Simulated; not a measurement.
# SiO2 (P3_121): P_O, q = +1, part 2 of 2

How does the lattice of SiO2 (P3_121) respond to P_O at charge +1, and which states lie at the filling edge? The model is a cell of 72 host atoms with 1 O taken out and 1 P put in.

Plane-wave PAW DFT, r2SCAN; relaxation and single points of a defect supercell at fixed charge in a uniform background.

So far: The starting structure; Relaxation, r2SCAN.

## (3) Single point on the relaxed structure

Level of this step: plane-wave PAW DFT, r2SCAN; single point of a charged defect supercell on the structure relaxed with r2SCAN; PAW set soft_1.

Defect states can disperse in a cell of this size, so the energy is taken again at a 2×2×2 shifted mesh, on the relaxed structure. This run also reports how far each state near the gap is spread.

The sampling is now a 2×2×2 shifted mesh.

Input file qp1.point/input.yaml:

```yaml
crystal:
  checkpoint: "../qp1.relax.run"
  host: checkpoint
total_charge: 1
basis:
  ecutwfc: 500
  xc_grid: 2
hamiltonian:
  xc: r2scan
  pseudopotentials: { kind: paw, paw: { folder: soft_1 } }
kpoints:
  mp_grid: { grid: [2, 2, 2], shift: [0.5, 0.5, 0.5] }
scf:
  occupations: { method: fermi_dirac, width: 0.01 }
  max_iter: 60
output:
  forces: true
  eigenvalues: true
  charged_corrections:
    epsilon: [2.49, 2.49, 2.52]
    static_epsilon: [4.64, 4.64, 4.86]
    defect_position: [0.293394, 0.427913, 0.558959]
  eigenstates: { localisation: true }
  populations: true
  band_densities: [{ bands: [v1, v1] }, { bands: [c1, c1] }]
  write_density: true
  write_potential: true
  volumetric_format: npy
  elf: true
checkpoint:
  read: "../qp1.relax.run"
  write: "../qp1.point.run"
  compress: false
  write_wavefunctions: false
  write_every: 100000
```

The run is started by

```sh
> dft run input.yaml --threads 4 --pin off --max-ram 15073MiB --backend cpu --events-out ev --progress --plain --runs-dir out
```

Numbers of over 12 decimals in the logs are rounded to 6 here.

Output:

```text
[...]
crystal.checkpoint: the structure is that of <dir>, a `relax` run, at its step 10: its result, under r2scan at a charge of 1 e; 72 atoms read, 0 with a starting moment; crystal.structure_sha256 for this input is
[...]
Crystal: 72 atoms, lattice volume = 908.797 Å³
Basis set: ecut = 500 eV, 23025 PW (Γ), exchange–correlation on 144×144×160 points (8 copies of the dense FFT grid, shifted against one another)
Bands: 263, of which v1, the nominal top of the filled ones, is band 191 counted from 1 (190 counted from 0)
Symmetry: 1 space group operations
[...]
k-points: 4 of 8 (time reversal used)
[...]
Stability of the state it starts from, as read at its close in the unpolarized treatment: not read negative (Ritz values of 1 − χ₀K, real part plus size of imaginary part, from 0.96 to 1.5, by its mixing steps under no symmetry)
[...]
SCF iter   5: F=-42912.492160 eV  HF=-42912.492160 eV  |F-HF|=6.60e-9  |Δ(HF+E_count)|=   2.26e-8  Δρ=1.85e-6  dr2=2.34e-8  dr2_τ=2.95e-9  ethr=2.62e-11  ⟨swp⟩=13.5  Hψ=7893  notcnv=0
SCF 1 converged in 5 iterations: F = -42912.492160 eV  dr2 = 2.34e-8
[...]
SCF converged after 5 iterations
Free energy (F): -42912.492160 eV
[...]
Internal energy: -42912.492160 eV  (E = F + TS)
E sigma→0 (E₀):  -42912.492160 eV
Fermi energy:    3.476947 eV
[...]
--- Forces (eV/Å), atoms counted from 1 ---
  atom   1  Si     0.00248726    -0.00437406     0.00089122
  atom   2  Si     0.00185481     0.00544985    -0.01313406
  [... 1 atom left out ...]
  atom   4  O     -0.00830884    -0.01455470     0.00082449
  [... 4 atoms left out ...]
  atom   9  O     -0.00371968    -0.00544052    -0.00181405
  atom  10  Si     0.01058492    -0.00619549     0.00089261
  [... 3 atoms left out ...]
  atom  14  P      0.01710626     0.00508857     0.00043895
  atom  15  O     -0.00344009     0.00204543    -0.00810762
  atom  16  O      0.00846444    -0.00676013    -0.00044904
  [... 9 atoms left out ...]
  atom  26  O      0.00243812     0.00028575    -0.00953723
  [... 3 atoms left out ...]
  atom  30  Si    -0.00528567    -0.00588237     0.00536518
  [... 3 atoms left out ...]
  atom  34  O     -0.00583508     0.00887397    -0.01458055
  atom  35  O      0.01085146     0.00661663     0.00616360
  [... 37 atoms left out ...]
  max |Σ_I F_I| component: 1.65e-3 eV/Å
[...]
F Makov-Payne    = n/a  (the rows are of the electrons' constant alone; dft place-levels tells what screens the charge)
[...]
--- Band table (eV) ---
[...]
[... further k-points left out ...]
--- Löwdin populations: 72 sites ---
  site symbol       q [e]
     0     Si      2.1925
     1     Si      2.1948
  [... 1 atom left out ...]
     3      O      6.7611
  [... 4 atoms left out ...]
     8      O      6.7862
     9     Si      2.4403
  [... 3 atoms left out ...]
    13      P      4.7580
    14      O      6.7692
    15      O      6.7664
  [... 9 atoms left out ...]
    25      O      6.7679
  [... 3 atoms left out ...]
    29     Si      2.4459
  [... 3 atoms left out ...]
    33      O      6.7645
    34      O      6.7639
  [... 37 atoms left out ...]
  spilling = 0.013730 (of n_electrons = 382.000000)
--- Band densities, each state counted as filled ---
  window                                       electrons  max residual (eV)  cut levels
  bands: [v1, v1]                               2.000000             1.2e-9           0
  bands: [c1, c1]                               2.000000             2.3e-4           0
```

It took 2.3 min on 4 threads of Arm Neoverse V1, shared host; peak memory 5.4 GiB.

Under r2SCAN at a 2×2×2 shifted mesh the largest force component on this structure is 0.02 eV/Å.

States next to the filling edge at the first k-point, on the run's own zero (eigenstates.tsv). The participation number counts the atoms that a state is spread over, of 72; bands count from 0.

```tsv
spin	band	energy (eV)	occupation	participation	largest share on	share
both	185	2.080	2.00	30.4	O23	0.08
both	186	2.109	2.00	35.0	O18	0.07
both	187	2.149	2.00	24.0	O61	0.11
both	188	2.171	2.00	21.7	O62	0.10
both	189	2.428	2.00	9.1	P14	0.25
both	190	2.922	2.00	3.7	P14	0.50
both	191	4.034	0.00	2.2	P14	0.67
both	192	9.546	0.00	9.5	P14	0.26
both	193	9.728	0.00	38.8	P14	0.10
both	194	10.385	0.00	54.7	P14	0.05
both	195	10.407	0.00	46.3	P14	0.06
```

Under r2SCAN at the first k-point of a 2×2×2 shifted mesh, the highest filled state is spread over 4 of 72 atoms, and the lowest empty one, 1.11 eV above it, is spread over 2 of 72 atoms.

Valence electrons by atom (Löwdin), nearest atoms first, with the excess over far atoms of the same element, which can also hold differences between inequivalent host sites (the log counts sites from 0):

```tsv
atom	distance from the centre (Å)	electrons	excess
P14	0.79	4.758	-
Si30	1.79	2.446	0.252
Si10	1.95	2.440	0.247
O15	2.67	6.769	-0.016
O16	2.70	6.766	-0.019
O34	2.72	6.764	-0.021
O4	2.73	6.761	-0.024
O35	2.75	6.764	-0.021
```

Smooth density of the highest filled band in the bc plane at fractional x = 0.293, through the centre, with atoms of Si and O within 0.45 Å of it.

Ten steps, logarithmic in the rise over the least value, from '0' (0.00 Å⁻³) to '9' (0.22 Å⁻³), each cell a mean:
```
0000000000000000000000000000
0000000000000000000000000000
0000000000000000000000000000
0000000000000000000000000000
0000000000000010000000000000
0000000000000022000000000000
0000000000122211000000000000
0000010002456652000000000000
0000121024678875100000000110
0000121257899985201000002431
1000000468999863001000001344
1000001367887620000000000022
0000000145543111100000000000
0000000001100111000000000000
0000000000000000000000000000
0000000000000122100000000000
0000000000000233100000000000
0000000000000010110000000000
0000000000000001210000000000
0000000000000001100000000000
0000000000000000001110000000
0000000000000000001100000000
0000000000000000000000000000
0000000000000000000000000000
```
Columns run along b (9.8 Å), rows up along c (10.8 Å). Atoms in or near the plane, at fractional coordinates: Si at (0.28, 0.00), O at (0.44, 0.07), Si at (0.23, 0.49), Si at (0.76, 0.00), O at (0.92, 0.04), Si at (0.77, 0.50), O at (0.93, 0.57).

Smooth density of the lowest empty band in the bc plane at fractional x = 0.293, through the centre, with atoms of Si and O within 0.45 Å of it.

Ten steps, logarithmic in the rise over the least value, from '0' (0.00 Å⁻³) to '9' (0.33 Å⁻³), each cell a mean:
```
0000000000000000000000000000
0000000000000000000000000000
0000000000000001100000000000
0000000000000012321000000000
0000000000000003421000000000
0000000000000011110000000000
0000000001121001000000000000
0000000012344320000000000000
0000000124555420000000000000
0000000134554232100000000100
0000000233336776410000000100
0000000112479997520000000000
0000000024689987520000000000
0000000013567765310000000000
0000000001334431000000000000
0000000000010023100000000000
0000000000000244200000000000
0000000000000111000000000000
0000000000000002210000000000
0000000000000001100000000000
0000000000000000000000000000
0000000000001000000000000000
0000000000000000000000000000
0000000000000000000000000000
```
Columns run along b (9.8 Å), rows up along c (10.8 Å). Atoms in or near the plane, at fractional coordinates: Si at (0.28, 0.00), O at (0.44, 0.07), Si at (0.23, 0.49), Si at (0.76, 0.00), O at (0.92, 0.04), Si at (0.77, 0.50), O at (0.93, 0.57).

Valence density in the bc plane at fractional x = 0.293, through the centre, with atoms of Si and O within 0.45 Å of it. It is the smooth field of the valence electrons, not physical close to the nuclei.

Ten steps, logarithmic in the rise over the least value, from '_' (0.0 e/Å³) to '@' (6.9 e/Å³), each cell a mean:
```
--..____..::------::------::..______..----------==++++==
..______..::------::::....__________..::------::::::::..
............::::::::..______............::::::....______
--==--::............____..::======::..........________::
++****==::..____________::==**##**==::..____________..--
**##**==::..____________::==**##**==::..____________::==
++**++==::..____________::--++++++==::..__________..::--
----------::....______..::------------::::..____..::----
==------====--::....::::======------====--::..::==++**++
++--::--======--::::--==++++++==----==++==----==**%%@@%%
++--::::--==------====++++++==--::::--====----==##@@@@%%
--....::------::==++++++====--::....::----::::--++####**
......::====------====----::::..__....::------::------::
____..--======----::::::........____..::------::::....__
____..::::----::::....____....::........::::::::..______
..................______..::======::............______..
----::..________________..--******==::______________..::
++++--::..______________::==******==::..__________..::==
++++==::......________..::--==++==--::....________..--==
====----------::..__..::------------====--::______..::--
------==++**++--::::--++****==----==++**++--....::--====
==----==++**++==--==**%%@@%%**==--==++**++==::--==**##**
++--::--==++====--==**@@@@%%**--::::======----==**%%@@%%
++::....::----::::--++**##**==::....::----::::==**%%@@%%
```
Columns run along b (9.8 Å), rows up along c (10.8 Å). Atoms in or near the plane, at fractional coordinates: Si at (0.28, 0.00), O at (0.44, 0.07), Si at (0.23, 0.49), Si at (0.76, 0.00), O at (0.92, 0.04), Si at (0.77, 0.50), O at (0.93, 0.57).

## (4) Results

| Quantity | Value |
| --- | --- |
| charge | +1 |
| total moment | none, the run has no spin polarisation |
| energy over the lowest state of this charge, uncorrected | 0.17 eV |
| energy gained in the first finished relaxation of this state as set up | 16.87 eV, from the randomly displaced start |
| largest displacement from the ideal sites | 0.78 Å |
| neighbours of P14 | Si 2.23, Si 2.23, O 2.85, O 2.88, O 2.88, O 2.93, O 2.96 Å |
| move of P14 off its site | 0.78 Å |
| highest filled state at the first k-point | spread over 4 of 72 atoms |
| lowest empty state at the first k-point | 1.11 eV above it, spread over 2 of 72 atoms |

At charge +1 the cell relaxes by 16.87 eV from its start (a figure that depends in part on that start) in its first finished relaxation; after the last one (r2SCAN) atoms stand up to 0.78 Å from the ideal sites; at the first k-point the highest filled state is spread over 4 of 72 atoms and the lowest empty one lies 1.11 eV above it. Another run of this charge, with another spin or start, lies 0.17 eV lower under r2SCAN at a 2×2×2 shifted mesh, a margin that sampling or further relaxation can turn. The energy fell by 16.870 eV from the randomly displaced start; against the sites as typed, P14 ends farthest off, by 0.78 Å, once the mean shift is taken out. P14 ends 0.79 Å from where it was put, so the defect's name tells the start alone. Atoms in the farther half of the cell moved by 0.10 Å (median): the host may distort by itself, the coarse k-points may move its atoms, or the cell is too small for the defect's strain, so these moves and energies may not be those of an isolated defect. Limits: r2SCAN makes the gap too small and tends to spread out bound carriers.

[Logs are printed without paths, hosts, clocks, repeated set-up lines and the standing remarks that a program may print on its own settings, such as how far it seeks lower states.]

[Hosts, paths, dates, database ids (printed as entryN), source tags and the programs' standing remarks are cut or masked in the printed files.]

[A defect's name tells the site on which it was built; relaxed atoms can leave that site.]

[For some hosts the program warned that the k-mesh of the response run may be too coarse for force constants and the static dielectric constant; such warnings are not shown here.]
